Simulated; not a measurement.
**LaNbO4 (I4_1/a):H_i (+1), local modes and isotope shifts**

Which modes are local to H_i in LaNbO4 (I4_1/a), and how do they shift with mass?

Calculated with an electronic-structure code; plane-wave PAW DFT, LDA; finite-displacement force constants among the atoms nearest to a defect, the others at rest.

### Step 1. The starting structure

The cell holds 145 atoms: 24 La, 24 Nb, 96 O and 1 H. Its edges and angles: a = 13.593 Å, b = 13.593 Å, c = 20.390 Å, α = 133.9°, β = 133.9°, γ = 67.3°. It derives from LaNbO4 (space group I4_1/a). Nearest the centre at fractional (0.642, 0.642, 0.667): H145 at 0.98 Å, O138 at 1.76 Å, O19 at 1.83 Å, O128 at 2.09 Å, O137 at 2.18 Å, O144 at 2.40 Å, O129 at 2.41 Å, Nb135 at 2.63 Å. The cell carries charge +1.

The cell's shortest repeat is 12.6 Å.

### Step 2. Vibrational modes, charge +1

Forces under small displacements give the force constants. A mode that lives on the defect needs only the atoms around it, at up to six displacements each.

The 9 atoms nearest to the defect's light atom are displaced in turn, the others stay at rest.

File phon.qp1/input.yaml:

```yaml
crystal:
  lattice:
    - [-5.3268258, 5.3268258, 11.31488609]
    - [5.3268258, -5.3268258, 11.31488609]
    - [7.99023869, 7.99023869, -16.97232913]
  atoms:
    - { symbol: La, position: [-0.00248537872, -0.00666654747, -0.00947861117] }
    - { symbol: La, position: [0.37686383234, 0.13157589237, 0.17466574831] }
[... 7 atom lines left out ...]
    - { symbol: O, position: [0.38386782473, 0.19464248584, 0.32876044639] }
[... 8 atom lines left out ...]
    - { symbol: O, position: [0.51550081747, 0.48580535514, 0.55445587293] }
[... 3 atom lines left out ...]
    - { symbol: O, position: [0.21563990049, 0.41268014675, 0.36307571098] }
[... 21 atom lines left out ...]
    - { symbol: O, position: [0.29037284272, 0.51482989669, 0.31103601981] }
[... 2 atom lines left out ...]
    - { symbol: O, position: [0.05070927682, 0.82635795359, 0.02087004732] }
[... 1 atom line left out ...]
    - { symbol: La, position: [0.3728228053, 0.63040923826, 0.50406192958] }
[... 2 atom lines left out ...]
    - { symbol: O, position: [0.32257051389, 0.79970624691, 0.4784440528] }
[... 4 atom lines left out ...]
    - { symbol: O, position: [0.38844592259, 0.69312225481, 0.66484804863] }
[... 2 atom lines left out ...]
    - { symbol: La, position: [0.00015921918, 0.49512762629, 0.65899510942] }
[... 5 atom lines left out ...]
    - { symbol: O, position: [0.49848633587, 0.97421906431, 0.87385754304] }
    - { symbol: O, position: [0.09440272148, 0.61114139131, 0.85949310277] }
[... 19 atom lines left out ...]
    - { symbol: Nb, position: [0.62197664687, 0.37534422181, 0.50533896964] }
[... 1 atom line left out ...]
    - { symbol: O, position: [0.66451013104, 0.20723644623, 0.47542581697] }
[... 5 atom lines left out ...]
    - { symbol: O, position: [0.54418635363, 0.34559772753, 0.37342754679] }
    - { symbol: La, position: [0.50139683243, 0.0058143059, 0.67345495939] }
[... 7 atom lines left out ...]
    - { symbol: O, position: [0.78324515075, -0.01067032931, 0.95690118848] }
[... 1 atom line left out ...]
    - { symbol: O, position: [0.7094334639, 0.41113609218, 0.68597912383] }
[... 11 atom lines left out ...]
    - { symbol: O, position: [0.69763174463, 0.89237864753, -0.00633365305] }
[... 1 atom line left out ...]
    - { symbol: La, position: [0.50274289984, 0.5065268644, 0.34127659916] }
[... 4 atom lines left out ...]
    - { symbol: O, position: [0.6701595214, 0.71407622707, 0.48369668837] }
[... 1 atom line left out ...]
    - { symbol: O, position: [0.58789791622, 0.63758916695, 0.54000025519] }
    - { symbol: O, position: [0.79325403983, 0.48817228556, 0.6297233722] }
    - { symbol: O, position: [0.87625376043, 0.65658571742, 0.62683065728] }
[... 2 atom lines left out ...]
    - { symbol: La, position: [0.49616726882, 0.49392385152, 0.66927355662] }
    - { symbol: La, position: [0.88623486727, 0.61575825164, 0.82901600716] }
    - { symbol: Nb, position: [0.75839277754, 0.7529744536, 0.66287584529] }
    - { symbol: Nb, position: [0.61300454458, 0.87826669537, 0.83658774001] }
    - { symbol: O, position: [0.83595116149, 0.77928047997, 0.79337999724] }
    - { symbol: O, position: [0.66012434478, 0.68846873679, 0.77952842181] }
    - { symbol: O, position: [0.99298169947, 0.9362280289, 0.84120580167] }
[... 2 atom lines left out ...]
    - { symbol: O, position: [0.86459357192, 0.65722462383, 0.95555386351] }
    - { symbol: O, position: [0.70896754441, 0.92042638354, 0.69016919288] }
    - { symbol: O, position: [0.53827932103, 0.84566495589, 0.70502020603] }
    - { symbol: H, position: [0.61434328735, 0.62742731483, 0.69271309316] }
  host:
    repeats: [2, 2, 3]
    atoms:
      - { symbol: La, position: [0.0, 0.0, 0.0] }
      - { symbol: La, position: [0.75, 0.25, 0.5] }
      # ... 10 more atoms of the perfect host
total_charge: 1
basis:
  ecutwfc: 420
  xc_grid: 2
hamiltonian:
  xc: lda
kpoints:
  mp_grid: { grid: [1, 1, 1] }
scf:
  occupations: { method: fermi_dirac, width: 0.01 }
  max_iter: 80
output: {}
checkpoint:
  read: "../qp1.relax_smeared.run"
  write: "../phon.qp1.run"
  compress: false
  write_wavefunctions: false
  write_every: 100000
phonons:
  supercell: [1, 1, 1]
  displaced_sites: [18, 57, 106, 132, 133, 135, 137, 143, 144]
```

Started as:

```console
> dft run input.yaml --threads 4 --pin off --max-ram 15073MiB --backend cpu --events-out ev --progress --plain --runs-dir out
```

Numbers of over 12 decimals in the logs are rounded to 6 here.

The program printed:

```text
[... repeated set-up lines and file paths are left out, and long positions are rounded to six places ...]
Engine: dft, aarch64-unknown-linux-gnu
Pseudopotentials: kind: paw
Pseudopotential: La, paw, valence charge 11, recommended cutoff 420 eV (normal), La.paw
Pseudopotential: Nb, paw, valence charge 13, recommended cutoff 420 eV (normal), Nb.paw
Pseudopotential: O, paw, valence charge 6, recommended cutoff 420 eV (normal), O.paw
Pseudopotential: H, paw, valence charge 1, recommended cutoff 420 eV (normal), H.paw
Functional definition: SPW92
  exchange = slater_x
  correlation = pw_c
Crystal: 145 atoms, lattice volume = 1926.364 Å³
Basis set: ecut = 420 eV, 37643 PW (Γ), exchange–correlation on 192×192×288 points (8 copies of the dense FFT grid, shifted against one another)
Bands: 721, of which v1, the nominal top of the filled ones, is band 576 counted from 1 (575 counted from 0)
Symmetry: 1 space group operations
k-points: 1
Non-local potential: La, projectors of the file, l = 0: 3, l = 1: 2, l = 2: 2, l = 3: 3
Non-local potential: Nb, projectors of the file, l = 0: 3, l = 1: 2, l = 2: 2, l = 3: 1
Non-local potential: O, projectors of the file, l = 0: 2, l = 1: 2, l = 2: 1
Non-local potential: H, projectors of the file, l = 0: 2, l = 1: 1
PAW form: soft (Blöchl's): semilocal exchange-correlation on the pseudo side does not see the compensation charge
PAW frozen core: La, regenerated for the run's functional, and the local potential with it (the file was generated under x = pbe(κ = 0.804, μ = 0.219515), c = pbe(β = 0.066725))
PAW frozen core: Nb, regenerated for the run's functional, and the local potential with it (the file was generated under x = pbe(κ = 0.804, μ = 0.219515), c = pbe(β = 0.066725))
PAW frozen core: O, regenerated for the run's functional, and the local potential with it (the file was generated under x = pbe(κ = 0.804, μ = 0.219515), c = pbe(β = 0.066725))
PAW one-centre angular grid: La, 590 points (default); XC on 64 Gauss nodes
PAW one-centre angular grid: Nb, 590 points (default); XC on 64 Gauss nodes
PAW one-centre angular grid: O, 110 points (default); XC on 64 Gauss nodes
PAW one-centre angular grid: H, 110 points (default); XC on 64 Gauss nodes
Initial density: read from a saved state, or passed on in memory by an earlier SCF of this step, an earlier step, the calling program or the single point that the run made first
Initial wavefunctions: those read from a saved state, or passed on in memory by an earlier step or the calling program
Functional: x = slater, c = lda
iter 1 solved again at ethr=1.55e-12 eV; its pass at ethr=3.10e-3 eV (dr2=1.79e-8 eV) is discarded
SCF iter   1: F=—  HF=-306000.953750 eV  |F-HF|=—  |Δ(HF+E_count)|=         —  Δρ=9.15e-7  dr2=1.77e-8  ethr=1.55e-12  ⟨swp⟩=3.0  Hψ=2574  notcnv=0
preconditioner: auto → Resta (q_TF=auto, 2.504 Å⁻¹)  ε∞=5.7  [insulator: Δε(μ)=3.904 eV  Ē_g=11.812 eV  σ=0.010 eV  W_gap=1.00  n_scr=502 (ndim 8)  ℏωp=25.5 eV  f_vac=0.021  D(μ)=0.00/eV (n_scr^D=0)  ε∞_Penn≈5.7]
SCF iter   2: F=—  HF=-306000.953750 eV  |F-HF|=—  |Δ(HF+E_count)|=  5.24e-10  Δρ=5.23e-7  dr2=6.96e-9  ethr=1.54e-12  ⟨swp⟩=2.0  Hψ=1134  notcnv=0
SCF iter   3: F=—  HF=-306000.953750 eV  |F-HF|=—  |Δ(HF+E_count)|=  2.33e-10  Δρ=3.16e-7  dr2=2.80e-9  ethr=1.00e-12  ⟨swp⟩=2.0  Hψ=722  notcnv=0
SCF iter   4: F=—  HF=-306000.953750 eV  |F-HF|=—  |Δ(HF+E_count)|=  1.16e-10  Δρ=6.85e-8  dr2=8.73e-11  ethr=1.00e-12  ⟨swp⟩=1.0  Hψ=721  notcnv=0
SCF iter   5: F=-306000.953750 eV  HF=-306000.953750 eV  |F-HF|=5.82e-11  |Δ(HF+E_count)|=  1.16e-10  Δρ=5.06e-8  dr2=4.41e-11  ethr=1.00e-12  ⟨swp⟩=4.0  Hψ=2333  notcnv=0
SCF 1 converged in 5 iterations: F = -306000.953750 eV  dr2 = 4.41e-11
[...]
SCF 2 converged in 10 iterations: F = -306000.953716 eV  dr2 = 6.01e-13
[...]
SCF 3 converged in 4 iterations: F = -306000.953709 eV  dr2 = 3.17e-12
[...]
SCF 9 converged in 4 iterations: F = -306000.953711 eV  dr2 = 4.19e-12
[...]
SCF 10 converged in 10 iterations: F = -306000.953710 eV  dr2 = 4.52e-12
[...]
SCF 11 converged in 4 iterations: F = -306000.953718 eV  dr2 = 5.39e-12
[...]
SCF 12 converged in 10 iterations: F = -306000.953687 eV  dr2 = 3.47e-12
[...]
SCF 13 converged in 4 iterations: F = -306000.953704 eV  dr2 = 3.16e-12
[...]
SCF 14 converged in 10 iterations: F = -306000.953688 eV  dr2 = 2.34e-12
[...]
SCF 51 converged in 4 iterations: F = -306000.953711 eV  dr2 = 4.41e-12
[...]
SCF 52 converged in 10 iterations: F = -306000.953714 eV  dr2 = 4.46e-12
[...]
SCF 53 converged in 4 iterations: F = -306000.953698 eV  dr2 = 4.20e-12
[...]
SCF 54 converged in 9 iterations: F = -306000.953711 eV  dr2 = 6.19e-12
[...]
SCF 55 converged in 4 iterations: F = -306000.953701 eV  dr2 = 4.03e-12
SCF converged after 5 iterations
Free energy (F): -306000.953750 eV
Harris-Foulkes:  -306000.953750 eV  (|F-HF|=5.82e-11)
Internal energy: -306000.953750 eV  (E = F + TS)
E sigma→0 (E₀):  -306000.953750 eV
Fermi energy:    10.963832 eV
--- Per-component energies (eV) ---
  E_band       = -3984.360779
  E_kinetic    = 30898.721375
  E_local      = -63226.047650  (includes V_loc(G=0)·N_el)
  E_nonlocal   = 10086.482596
  E_hartree    = 21848.841375
  E_xc         = -14507.907842
  E_vxc        = -17642.926030  (∫ρ·V_xc dr)
  E_paw        = -211130.558299  (= ΣΔE_a)
  E_vpaw       = -7798.512806  (= ΣTr[D̂ρ^β])
  E_aug_tail   = 0.239022  (compensation charges beyond the density's cutoff)
  E_ewald      = -79997.990647
  E_core_change = 27.266319  (= ΣΔE_core)
  E_smearing   = -0.000000  (= −TS)
  E_closure    = 0.000000  (closes the sum)
  E_deformation_potential = 19.449719  (in the stress; not in F)
  Σ components = -306000.953750   (vs F -306000.953750, Δ=0.00e0)
--- Forces (eV/Å), atoms counted from 1 ---
  atom   1  La    -0.00102999     0.00029882     0.00023373
  atom   2  La    -0.00097406     0.00025882     0.00087133
  [... 16 atoms left out ...]
  atom  19  O     -0.00398355    -0.00807955    -0.00298445
  [... 30 atoms left out ...]
  atom  50  La     0.00026133    -0.00271916    -0.00369117
  [... 37 atoms left out ...]
  atom  88  Nb     0.00132824    -0.00361550    -0.00240099
  [... 39 atoms left out ...]
  atom 128  O      0.00020959     0.00080746     0.00143749
  atom 129  O      0.00169612     0.00474546     0.00272502
  [... 5 atoms left out ...]
  atom 135  Nb     0.00083535    -0.00351856    -0.00087099
  [... 1 atom left out ...]
  atom 137  O      0.00084554     0.00228629    -0.00257215
  atom 138  O      0.00783213     0.00091117    -0.00155572
  [... 5 atoms left out ...]
  atom 144  O      0.00245286     0.00207178    -0.00028761
  atom 145  H     -0.00814400     0.00699436     0.00564702
  max |Σ_I F_I| component: 1.74e-6 eV/Å
--- Band table (eV) ---
  k-point 0: bands = ["-45.0174", "-44.8305", "-44.7990", "-44.7926", [... 713 left out ...] "14.7475", "14.7515", "14.7548", "14.7560"]
--- Phonons: 54 displaced members + reference (amplitude 0.0025 Å, Σ member SCF iterations 372) ---
  symmetry images taken by strict's conditions (phonons.symmetry_images: auto; settled by no image being taken that strict refuses)
  force constants formed among 9 of 145 sites (O 18, O 57, O 106, La 132, La 133, Nb 135, O 137, O 143, H 144); the other 136 at rest. The modes move the named sites alone.
  the frequencies, the zero-point energy and the sums are of the block with the acoustic sum rule laid on its rows. Row sums over every site: 1.9e-4 eV/Å² at the most
  transpose residual: 2.3e-4 eV/Å²
  largest component of a force at the reference: 8.1e-3 eV/Å on a named site, 5.3e-3 eV/Å on a site at rest
  frequencies among the named sites at Γ of the cell (cm⁻¹): 133.73 143.20 147.37 155.38 161.39 164.21 183.61 223.87 226.82 246.42 261.85 273.22 308.84 314.99 339.98 368.38 380.12 393.75 429.43 569.04 616.28 662.66 678.13 743.94 986.20 1088.28 2806.14
  unstable modes among the named sites: 0
  frequencies as built, with no sum rule (cm⁻¹): 133.73 143.20 147.37 155.38 161.39 164.21 183.61 223.87 226.82 246.42 261.85 273.23 308.84 314.99 339.98 368.38 380.12 393.75 429.43 569.04 616.28 662.66 678.13 743.93 986.21 1088.28 2806.15
  zero-point energy: 0.806346 eV/cell   skipped modes (ω ≤ 0): 0
  not written: the harmonic force-constant file, the file of eigenvectors (these modes' are written with the force constants), the density of states and the dispersion, which are of every site
```

It took 46 min on 4 threads of Arm Neoverse V1, shared host; peak memory 4.1 GiB; 3 h of CPU time.

Frequencies (cm⁻¹): 134, 143, 147, 155, 161, 164, 184, 224, 227, 246, 262, 273, 309, 315, 340, 368, 380, 394, 429, 569, 616, 663, 678, 744, 986, 1088, 2806.

The highest modes, neighbours within 0.3 cm⁻¹ together, with the atoms that hold the largest share of the mass-weighted motion:

```csv
mode (cm⁻¹),modes,mostly on,share
2806,1,H145,0.94
1088,1,H145,0.96
986,1,H145,0.93
744,1,O144,0.87
678,1,O107,0.83
663,1,3 O atoms,0.96
616,1,3 O atoms,0.95
569,1,3 O atoms,0.86
429,1,4 O atoms,0.96
394,1,4 O atoms,0.79
380,1,4 O atoms,0.80
368,1,Nb136 and 5 O,0.98
```

Displacements in the mode at 2806 cm⁻¹, the longest set to 1:

```csv
atom,x,y,z
H145,-0.72,-0.61,0.34
O138,0.05,0.04,-0.02
```

The same force constants with one atom's mass changed (harmonic; one of equivalent atoms and modes; a selection: the three modes with most weight on each atom were tried, and rows pass where the shift fits the atom's share). 0.113 u is the muon, whose zero-point motion makes the harmonic value poor.

```csv
atom,mass (u),new mass (u),mode (cm⁻¹),with the new mass (cm⁻¹),old over new
H145,1.008,0.113,2806,8133,0.345
H145,1.008,0.113,1088,3198,0.340
H145,1.008,2.014,2806,2048,1.371
H145,1.008,2.014,1088,794,1.370
H145,1.008,2.014,986,736,1.340
H145,1.008,3.016,2806,1724,1.628
O19,15.999,17.999,616,594,1.038
O138,15.999,17.999,569,546,1.042
O19,15.999,17.999,429,415,1.034
O138,15.999,17.999,380,373,1.019
O138,15.999,17.999,368,360,1.022
O19,15.999,17.999,246,242,1.018
```

### Step 3. Outcome

```json
{
 "atoms displaced": "9",
 "highest modes": "2806, 1088, 986, 744 cm⁻¹",
 "highest mode lies on": "H145, share 0.94"
}
```

What this shows: The highest mode among the displaced atoms lies at 2806 cm⁻¹, with a share of 0.94 on H145. More than 3 % above the host's highest zone-centre mode (821 cm⁻¹, from a linear-response run of the host's unit cell, which may be at another functional or a lower cutoff, so it is good to some per cent) lie 2806 cm⁻¹ (H145), 1088 cm⁻¹ (H145), 986 cm⁻¹ (H145). A mode above the host's spectrum can't spread into the crystal, and holding atoms can only lower the highest mode, so that one is local unless the host has higher modes off the zone centre. In the relaxed cell the nearest neighbours of H145 are O138 at 1.02 Å, O19 at 1.64 Å and La133 at 2.47 Å. Deuterium moves the 2806 cm⁻¹ mode to 2048 cm⁻¹, a ratio of 1.371 against √2 = 1.414 for a hydrogen on a fixed wall. These values are harmonic: anharmonicity lowers a free stretch of hydrogen by some per cent, and for hydrogen in a short hydrogen bond or a bridge it is much larger. Limits: harmonic modes at zero temperature, the far atoms held, one cell of 145 atoms sampled at the zone centre, and LDA's own bond lengths, which move frequencies by a few per cent.

[Logs are printed without paths, hosts, clocks, repeated set-up lines and the standing remarks that a program may print on its own settings, such as how far it seeks lower states.]

[Hosts, paths, dates, database ids (printed as entryN), source tags and the programs' standing remarks are cut or masked in the printed files.]

[For some hosts the program warned that the k-mesh of the response run may be too coarse for force constants and the static dielectric constant; such warnings are not shown here.]
